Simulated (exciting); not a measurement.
Consider BaTiO3, space group Pm-3m.

```xyz
5
Lattice="4.0060 0.0000 0.0000 0.0000 4.0060 0.0000 0.0000 0.0000 4.0060" Properties=species:S:1:pos:R:3 pbc="T T T"
Ba    2.0030    2.0030    2.0030
Ti    0.0000    0.0000    0.0000
O     0.0000    0.0000    2.0030
O     0.0000    2.0030    0.0000
O     2.0030    0.0000    0.0000
```

Absorber: atom 3, with 2 Ti at 2.00 Å (linear, site symmetry 4/mmm). Method: exciting, all-electron LAPW+lo, LDA, exchange and screened direct term (singlet BSE), 4×4×4 shifted k points, 41 conduction bands, |G+q| up to 3 bohr⁻¹, full RPA screening with nempty = 65, Lorentzian half width 0.45 eV.

Question: What does the O K spectrum look like, and is there a bound core exciton?

Bound core exciton? Undecided on this mesh: the first bright state (over 5 % of the brightest) lies at -0.20 eV from the Kohn–Sham onset and at -0.33 eV from the lowest bare transition of its own mesh; weaker or dark states reach down to -0.35 eV. Maxima (height): -0.1 eV (1.00), 1.9 eV (0.72), 5.9 eV (0.80), 8.8 eV (0.43), 12.3 eV (0.54), 13.6 eV (0.77) and 20.7 eV (0.33); 1 lower ones aren't listed.

Energy from the Kohn–Sham onset, core level to the lowest empty state found on the meshes used; Im ε in relative units:

```tsv
E (eV)	Im ε
-4.5	0.02
-4.0	0.03
-3.5	0.03
-3.0	0.04
-2.5	0.06
-2.0	0.08
-1.5	0.13
-1.0	0.25
-0.5	0.64
0.0	0.99
0.5	0.86
1.0	0.53
1.5	0.50
2.0	0.72
2.5	0.55
3.0	0.48
3.5	0.54
4.0	0.64
4.5	0.71
5.0	0.78
5.5	0.79
6.0	0.80
6.5	0.78
7.0	0.65
7.5	0.47
8.0	0.42
8.5	0.42
9.0	0.43
9.5	0.31
10.0	0.28
10.5	0.31
11.0	0.33
11.5	0.36
12.0	0.49
12.5	0.52
13.0	0.55
13.5	0.75
14.0	0.61
14.5	0.51
15.0	0.47
15.5	0.37
16.0	0.29
16.5	0.24
17.0	0.19
17.5	0.18
18.0	0.21
18.5	0.26
19.0	0.25
19.5	0.24
20.0	0.25
20.5	0.32
21.0	0.30
21.5	0.24
22.0	0.23
22.5	0.20
23.0	0.15
23.5	0.11
24.0	0.11
24.5	0.12
25.0	0.13
25.5	0.13
26.0	0.13
26.5	0.13
```

A mesh of 64 points doesn't converge binding energies, and fine structure above the first lines is partly noise of the mesh. The kernel cutoff is low for a compact core orbital, so the effect of exchange is a lower bound. The zero comes from the unshifted 4×4×4 ground-state mesh; it is exact only where the band minimum lies on that mesh. The Kohn–Sham onset, 502 eV, is no photon energy: the scale needs a rigid shift. No quasiparticle correction widens the gap or stretches the bands. Vibrations and energy-dependent lifetimes are left out. The structure is a published determination, not relaxed.

Measured cost of this study's runs, whether or not they are used above (exciting, LDA, LAPW, BaTiO3, 5 atoms, k-mesh 4×4×4), all on 2 MPI ranks of Arm Neoverse V1, shared host:

| run | empty bands | runs | wall time |
| --- | --- | --- | --- |
| SCF | – | 2 | 87 to 90 s each |
| core-level BSE | 41 | 1 | 47 min |

Each time is that of one step. Some steps read the files of earlier runs, which need not all be listed here.

[Banner, clock and machine lines of the logs are left out without a mark of their own.]

[Logs are printed without paths, hosts, clocks, repeated set-up lines and the standing remarks that a program may print on its own settings, such as how far it seeks lower states.]

[Hosts, paths, dates, database ids (printed as entryN), source tags and the programs' standing remarks are cut or masked in the printed files.]
